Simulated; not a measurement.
## Levels of theory for the phonons of InAs (F-43m)

Which level is worth its cost for the vibrations of InAs (F-43m)?

Calculated with an electronic-structure code; DFT PBEsol, scalar-relativistic, plane waves, PAW, in the first sound run; inputs show where later runs differ.

Report form: the programs' logs are mostly left out.

The database entry behind the starting cell differs from later determinations by our own check (about 0.4 % short), so it need not match the best structure at ambient conditions.

## 1. The structure

Symmetry: F-43m, No. 216, cubic system. The conventional cell has a = 6.036 Å, b = 6.036 Å, c = 6.036 Å, α = 90.00°, β = 90.00°, γ = 90.00°. In has 4 As at 2.61 Å nearest. Nearest to As lie 4 In at 2.61 Å. Farther neighbours are not listed.

## 2. Relaxation

Harmonic phonons are second derivatives at a point where the forces vanish, and they are wanted at zero stress, so atoms and cell are relaxed first.

Input file input.yaml:

```yaml
crystal:
  lattice:
    - [0.0, 3.018, 3.018]
    - [3.018, 0.0, 3.018]
    - [3.018, 3.018, 0.0]
  atoms:
    - { symbol: In, position: [0.0, 0.0, 0.0] }
    - { symbol: As, position: [0.25, 0.25, 0.25] }
kpoints:
  mp_grid: { grid: [12, 12, 12] }
hamiltonian:
  xc: pbesol
scf:
  occupations: { method: gaussian, width: 0.1 }
output:
  forces: true
  stress: true
  eigenvalues: true
  write_density: true
  write_potential: true
  elf: true
  volumetric_format: npy
relax:
  adjacent_minimum: "off"
  f_tol: 0.005
  max_steps: 80
  cell: { stress_tol: 0.05 }
```

Run with:

```sh
$ dft run input.yaml --threads 8 --pin off --max-ram 16384MiB --backend cpu --events-out ev --progress --plain --runs-dir out
```

It took 8.1 s on 8 threads of Arm Neoverse N1, shared host; peak memory 0.51 GiB.

Step by step:

```
step  energy less that of the first step (eV)  largest force component (eV/Å)  pressure (GPa)  volume (Å³)
   1                                   0.0000                          0.0000            1.49        54.98
   2                                  -0.0054                          0.0000           -0.45        56.85
   3                                  -0.0061                          0.0000           -0.02        56.40
  4*                                  -0.0064                          0.0000           -0.02        56.40
```

Relaxation steps marked * repeat the geometry before them on a plane-wave basis chosen anew for their cell, so energy and pressure can jump there.

The run keeps the 24 symmetry operations that it works with, so distortions that break them were not tested.

```
conventional cell, symmetrised  before  after  change
                         a (Å)   6.036  6.088  +0.9 %
                         b (Å)   6.036  6.088  +0.9 %
                         c (Å)   6.036  6.088  +0.9 %
              volume (Å³/atom)   27.49  28.20  +2.6 %
```

The relaxed structure:

```xyz
2
Lattice="0.0000 3.0439 3.0439 3.0439 0.0000 3.0439 3.0439 3.0439 0.0000" Properties=species:S:1:pos:R:3 pbc="T T T"
In    0.0000    0.0000    0.0000
As    1.5219    1.5219    1.5219
```

Numbers from this step:

```
pressure          : -0.02164 GPa
volume per atom   : 28.20 Å³
gap on the k-mesh : 0 eV
```

Electrostatic potential energy in the ac plane of a cell with a along [110], b along [-110] and c along [001] of the cube at fractional y = 0.000, with atoms of In and As within 0.2 Å of it. With pseudopotentials it is smooth inside the atoms' cores, unlike the true potential.

Ten even steps from '0' (-35 eV) to '9' (12 eV), each cell a mean:
```
004888888610004888888610
136876668742136876668742
678757866886678757866886
998669985899998669985899
999769975899999769975899
999865657999999865657999
999987789999999987789999
999999999999999999999999
999999999999999999999999
999999999999999999999999
999999999999999999999999
999999999999999999999999
889999999988889999999988
458999999864458999999864
015899999730015899999730
003799998610003799998610
```
Columns run along a (8.6 Å; values clipped at the 3rd and 97th percentile), rows up along c (6.1 Å), edges of the conventional cell, whose origin can differ from the input's. Atoms in or near the plane, at fractional coordinates: In at (0.50, 0.00), In at (0.00, 0.00), As at (0.75, 0.75), As at (0.25, 0.75).

ELF in the ac plane of a cell with a along [110], b along [-110] and c along [001] of the cube at fractional y = 0.000, with atoms of In and As within 0.2 Å of it. It is the smooth field of the valence electrons, not physical close to the nuclei.

Ten even steps from '_' (0.01) to '@' (0.71), each cell a mean:
```
__..--==##%%%%%%**--::____..--==##%%%%%%**--::__
::----##@@@@%%@@@@++--::::----##@@@@%%@@@@++--::
----**@@@@**++%%@@%%==------**@@@@**++%%@@%%==--
--==%%@@##--::++@@@@**----==%%@@##--::++@@@@**--
..--##%%##==--**%%%%++::..--##%%##==--**%%%%++::
__::++##%%####%%%%**--..__::++##%%####%%%%**--..
____--**%%@@@@%%##==..______--**%%@@@@%%##==..__
____..--++####**==::________..--++####**==::____
________::----::..______________::----::..______
________________________________________________
..____________________....____________________..
::::..____________....::::::..____________....::
----::..________..::::------::..________..::::--
------::..____..::------------::..____..::------
..::----::....::------....::----::....::------..
__..----==++++==----::____..----==++++==----::__
```
Columns run along a (8.6 Å), rows up along c (6.1 Å), edges of the conventional cell, whose origin can differ from the input's. Atoms in or near the plane, at fractional coordinates: In at (0.50, 0.00), In at (0.00, 0.00), As at (0.75, 0.75), As at (0.25, 0.75).

Valence density in the ac plane of a cell with a along [110], b along [-110] and c along [001] of the cube at fractional y = 0.000, with atoms of In and As within 0.2 Å of it. It is the smooth field of the valence electrons, not physical close to the nuclei.

Ten steps, logarithmic in the rise over the least value, from '_' (0 e/Å³) to '@' (25 e/Å³), each cell a mean:
```
##**--............::++####**--............::++##
++==::::::::--::::::--==++==::::::::--::::::--==
::....::--**##++::....::::....::--**##++::....::
__....::++@@@@##--....____....::++@@@@##--....__
____..::==%%@@**--..________..::==%%@@**--..____
______..::==++--....__________..::==++--....____
________..::::....______________..::::....______
____________..______________________..__________
________________________________________________
________________________________________________
________________________________________________
________________________________________________
....__________________......__________________..
--::..______________::----::..______________::--
**++::..__________..==****++::..__________..==**
%%**--..________..::++##%%**--..________..::++##
```
Columns run along a (8.6 Å), rows up along c (6.1 Å), edges of the conventional cell, whose origin can differ from the input's. Atoms in or near the plane, at fractional coordinates: In at (0.50, 0.00), In at (0.00, 0.00), As at (0.75, 0.75), As at (0.25, 0.75).

In this step the volume went from 27.49 to 28.20 Å³/atom.

## 3. Relaxing to small forces for the phonons

Phonons need a cell at rest on their own settings, so the relaxation is repeated with tight tolerances on forces and stress on the k mesh and occupations of the first response run.

Input file input.yaml:

```yaml
crystal:
  lattice:
    - [0.0, 3.0438898045, 3.0438898045]
    - [3.0438898045, 0.0, 3.0438898045]
    - [3.0438898045, 3.0438898045, 0.0]
  atoms:
    - { symbol: In, position: [0.0, 0.0, 0.0] }
    - { symbol: As, position: [0.25, 0.25, 0.25] }
kpoints:
  mp_grid: { grid: [12, 12, 12] }
hamiltonian:
  xc: pbesol
scf:
  occupations: { method: methfessel_paxton, width: 0.2 }
output:
  forces: true
  stress: true
  eigenvalues: true
relax:
  adjacent_minimum: "off"
  f_tol: 0.001
  max_steps: 60
  cell: { stress_tol: 0.01 }
```

Elapsed: 5.5 s, on 8 threads; peak memory 0.5 GiB.

Little changed from the start: no atom moved by 0.005 Å and no cell edge by 0.1 %.

This step gave:

```yaml
pressure: 0.008592 GPa
volume_per_atom: 28.19 Å³
```

The forces vanish by symmetry and the pressure is 0.009 GPa, within the tolerances set. The cell now holds 28.19 Å³/atom.

## 4. Phonons at this level, cutoff 420 eV, level PBEsol, PAW

Phonons at the base level, against which the other rungs are read.

input.yaml, the sections that differ from step 3:

```yaml
crystal:
  lattice:
    - [0.0, 3.0433151339, 3.0433151339]
    - [3.0433151339, 0.0, 3.0433151339]
    - [3.0433151339, 3.0433151339, 0.0]
  atoms:
    - { symbol: In, position: [0.0, 0.0, 0.0] }
    - { symbol: As, position: [0.25, 0.25, 0.25] }
output:
  eigenvalues: true
phonons:
  method: dfpt
# kpoints, hamiltonian, scf: as in step 3
# relax: removed
```

Wall time 14 s (8 threads); peak memory 0.83 GiB; 97 s of CPU time.

This step gave:

| Item | Value |
| --- | --- |
| sum-rule residual before enforcement | 7.58e-5 eV/Å² |
| point group | -43m |
| highest optical mode at the zone centre (no LO-TO term) | 208.0 cm⁻¹ |
| lowest optical zone-centre mode | 208.0 cm⁻¹ |

Patterns of degenerate modes are one choice out of their space. Modes at Γ, with each element's share of the kinetic energy:

| mode | frequency (cm⁻¹) | symmetry | In % | As % |
| --- | --- | --- | --- | --- |
| 1 | 0.0 | acoustic | 61 | 39 |
| 2 | 0.0 | acoustic | 61 | 39 |
| 3 | 0.0 | acoustic | 61 | 39 |
| 4 | 208.0 | T2 | 39 | 61 |
| 5 | 208.0 | T2 | 39 | 61 |
| 6 | 208.0 | T2 | 39 | 61 |

Displacements in mode 4 (208.0 cm⁻¹), the largest set to 1:
```
In1  0.00 -0.65  0.00
As2  0.00  1.00  0.00
```

Acoustic zeros apart, the lowest mode solved is real, 208 cm⁻¹.

## 5. Relaxation at the next level, cutoff 420 eV, level LDA, PAW

LDA is the simplest rung. It overbinds, so a smaller cell is to be expected. The cell is relaxed at this level first, starting from the base cell; the level goes from PBEsol, PAW to LDA, PAW.

This step: DFT LDA, scalar-relativistic, plane waves, PAW.

input.yaml, the sections that differ from step 4:

```yaml
hamiltonian:
  xc: lda
output:
  forces: true
  stress: true
  eigenvalues: true
relax:
  adjacent_minimum: "off"
  f_tol: 0.001
  max_steps: 60
  cell: { stress_tol: 0.01 }
# crystal, kpoints, scf: as in step 4
# phonons: removed
```

The job ended after 9 s (8 threads; peak memory 0.5 GiB; 61 s of CPU time).

Step by step:

```
step  energy less that of the first step (eV)  largest force component (eV/Å)  pressure (GPa)  volume (Å³)
   1                                   0.0000                          0.0000           -1.68        56.37
   2                                  -0.0080                          0.0000            0.71        54.08
   3                                  -0.0093                          0.0000           -0.04        54.74
   4                                  -0.0093                          0.0000            0.00        54.70
  5*                                  -0.0090                          0.0000            0.00        54.70
```

Relaxation steps marked * repeat the geometry before them on a plane-wave basis chosen anew for their cell, so energy and pressure can jump there.

Forces are held to the 24 operations that the run works with; a distortion that breaks them can't arise in this run.

| conventional cell, symmetrised | before | after | change |
| --- | --- | --- | --- |
| a (Å) | 6.087 | 6.026 | -1.0 % |
| b (Å) | 6.087 | 6.026 | -1.0 % |
| c (Å) | 6.087 | 6.026 | -1.0 % |
| volume (Å³/atom) | 28.19 | 27.35 | -3.0 % |

Final coordinates:

```xyz
2
Lattice="0.0000 3.0130 3.0130 3.0130 0.0000 3.0130 3.0130 3.0130 0.0000" Properties=species:S:1:pos:R:3 pbc="T T T"
In    0.0000    0.0000    0.0000
As    1.5065    1.5065    1.5065
```

Numbers from this step:

- pressure: -0.001493 GPa
- volume per atom: 27.35 Å³

The volume is 27.35 Å³/atom, -3.0 % against the base level.

## 6. Phonons at this level, cutoff 420 eV, level LDA, PAW

Phonons at this level's own cell.

input.yaml, the sections that differ from step 5:

```yaml
crystal:
  lattice:
    - [0.0, 3.0129696987, 3.0129696987]
    - [3.0129696987, 0.0, 3.0129696987]
    - [3.0129696987, 3.0129696987, 0.0]
  atoms:
    - { symbol: In, position: [0.0, 0.0, 0.0] }
    - { symbol: As, position: [0.25, 0.25, 0.25] }
output:
  eigenvalues: true
phonons:
  method: dfpt
# kpoints, hamiltonian, scf: as in step 5
# relax: removed
```

The job ended after 13 s (8 threads; peak memory 0.79 GiB; 92 s of CPU time).

Patterns of degenerate modes are one choice out of their space. Modes at Γ, with each element's share of the kinetic energy:

| mode | frequency (cm⁻¹) | symmetry | In % | As % |
| --- | --- | --- | --- | --- |
| 1 | 0.0 | acoustic | 61 | 39 |
| 2 | 0.0 | acoustic | 61 | 39 |
| 3 | 0.0 | acoustic | 61 | 39 |
| 4 | 213.8 | T2 | 39 | 61 |
| 5 | 213.8 | T2 | 39 | 61 |
| 6 | 213.8 | T2 | 39 | 61 |

The highest optical mode at the zone centre (no LO-TO term) is 213.8 cm⁻¹, +5.8 cm⁻¹ against the base run, at a volume -3.0 % from the base.

## 7. Relaxation at the next level, cutoff 420 eV, level PBE, PAW

PBE is the common GGA; it tends to give cells a little large. The cell is relaxed at this level first, starting from the base cell; the level goes from PBEsol, PAW to PBE, PAW.

This step: DFT PBE, scalar-relativistic, plane waves, PAW.

Input file input.yaml:

```yaml
crystal:
  lattice:
    - [0.0, 3.0433151339, 3.0433151339]
    - [3.0433151339, 0.0, 3.0433151339]
    - [3.0433151339, 3.0433151339, 0.0]
  atoms:
    - { symbol: In, position: [0.0, 0.0, 0.0] }
    - { symbol: As, position: [0.25, 0.25, 0.25] }
kpoints:
  mp_grid: { grid: [12, 12, 12] }
hamiltonian:
  xc: pbe
scf:
  occupations: { method: methfessel_paxton, width: 0.2 }
output:
  forces: true
  stress: true
  eigenvalues: true
relax:
  adjacent_minimum: "off"
  f_tol: 0.001
  max_steps: 60
  cell: { stress_tol: 0.01 }
```

It took 9.3 s on 8 threads; peak memory 0.51 GiB; 65 s of CPU time.

Relaxation path:

```csv
step,energy less that of the first step (eV),largest force component (eV/Å),pressure (GPa),volume (Å³)
1,0.0000,0.0000,2.66,56.37
2,-0.0194,0.0000,-0.73,60.13
3,-0.0217,0.0000,-0.07,59.27
4,-0.0217,0.0000,0.00,59.20
5*,-0.0223,0.0000,0.00,59.20
```

Relaxation steps marked * repeat the geometry before them on a plane-wave basis chosen anew for their cell, so energy and pressure can jump there.

The run keeps the 24 symmetry operations that it works with, so distortions that break them were not tested.

| conventional cell, symmetrised | before | after | change |
| --- | --- | --- | --- |
| a (Å) | 6.087 | 6.187 | +1.6 % |
| b (Å) | 6.087 | 6.187 | +1.6 % |
| c (Å) | 6.087 | 6.187 | +1.6 % |
| volume (Å³/atom) | 28.19 | 29.60 | +5.0 % |

The relaxed structure:

```xyz
2
Lattice="0.0000 3.0933 3.0933 3.0933 0.0000 3.0933 3.0933 3.0933 0.0000" Properties=species:S:1:pos:R:3 pbc="T T T"
In    0.0000    0.0000    0.0000
As    1.5466    1.5466    1.5466
```

The volume is 29.60 Å³/atom, +5.0 % against the base level.

The cell grew by 5.0 % in volume.

## 8. Phonons at this level, cutoff 420 eV, level PBE, PAW

input.yaml, the sections that differ from step 7:

```yaml
crystal:
  lattice:
    - [0.0, 3.0932758169, 3.0932758169]
    - [3.0932758169, 0.0, 3.0932758169]
    - [3.0932758169, 3.0932758169, 0.0]
  atoms:
    - { symbol: In, position: [0.0, 0.0, 0.0] }
    - { symbol: As, position: [0.25, 0.25, 0.25] }
output:
  eigenvalues: true
phonons:
  method: dfpt
# kpoints, hamiltonian, scf: as in step 7
# relax: removed
```

The job ended after 15 s (8 threads; peak memory 0.85 GiB).

The highest optical mode at the zone centre (no LO-TO term) is 198.1 cm⁻¹, -9.9 cm⁻¹ against the base run, at a volume +5.0 % from the base.

## 9. Relaxation at the next level, cutoff 420 eV, level PBE+D3(BJ), PAW

PBE is the common GGA; it tends to give cells a little large. A dispersion correction is added, which pulls weakly bound parts together and so changes the cell and the soft modes. The cell is relaxed at this level first, starting from the base cell; the level goes from PBEsol, PAW to PBE+D3(BJ), PAW. More than one thing changes, so a shift can't be laid on one alone.

This step: DFT PBE+D3(BJ), scalar-relativistic, plane waves, PAW.

Input file input.yaml:

```yaml
crystal:
  lattice:
    - [0.0, 3.0433151339, 3.0433151339]
    - [3.0433151339, 0.0, 3.0433151339]
    - [3.0433151339, 3.0433151339, 0.0]
  atoms:
    - { symbol: In, position: [0.0, 0.0, 0.0] }
    - { symbol: As, position: [0.25, 0.25, 0.25] }
kpoints:
  mp_grid: { grid: [12, 12, 12] }
hamiltonian:
  xc: pbe
  dispersion: d3bj
scf:
  occupations: { method: methfessel_paxton, width: 0.2 }
output:
  forces: true
  stress: true
  eigenvalues: true
relax:
  adjacent_minimum: "off"
  f_tol: 0.001
  max_steps: 60
  cell: { stress_tol: 0.01 }
```

The job ended after 7.7 s (8 threads; peak memory 0.5 GiB).

Relaxation path:

| step | energy less that of the first step (eV) | largest force component (eV/Å) | pressure (GPa) | volume (Å³) |
| --- | --- | --- | --- | --- |
| 1 | 0.0000 | 0.0000 | 0.66 | 56.37 |
| 2 | -0.0010 | 0.0000 | -0.23 | 57.29 |
| 3 | -0.0012 | 0.0000 | 0.00 | 57.05 |
| 4* | -0.0014 | 0.0000 | 0.00 | 57.05 |

Relaxation steps marked * repeat the geometry before them on a plane-wave basis chosen anew for their cell, so energy and pressure can jump there.

The run keeps the 24 symmetry operations that it works with, so distortions that break them were not tested.

```
conventional cell, symmetrised  before  after  change
                         a (Å)   6.087  6.111  +0.4 %
                         b (Å)   6.087  6.111  +0.4 %
                         c (Å)   6.087  6.111  +0.4 %
              volume (Å³/atom)   28.19  28.53  +1.2 %
```

The relaxed structure:

```
In As
1.0
     0.00000    3.05552    3.05552
     3.05552    0.00000    3.05552
     3.05552    3.05552    0.00000
In As
1 1
Direct
  0.00000 0.00000 0.00000
  0.25000 0.25000 0.25000
```

The volume is 28.53 Å³/atom, +1.2 % against the base level.

The cell grew by 1.2 % in volume.

(Part 1 of 2 ends here.)

[Logs are printed without paths, hosts, clocks, repeated set-up lines and the standing remarks that a program may print on its own settings, such as how far it seeks lower states.]

[Hosts, paths, dates, database ids (printed as entryN), source tags and the programs' standing remarks are cut or masked in the printed files.]
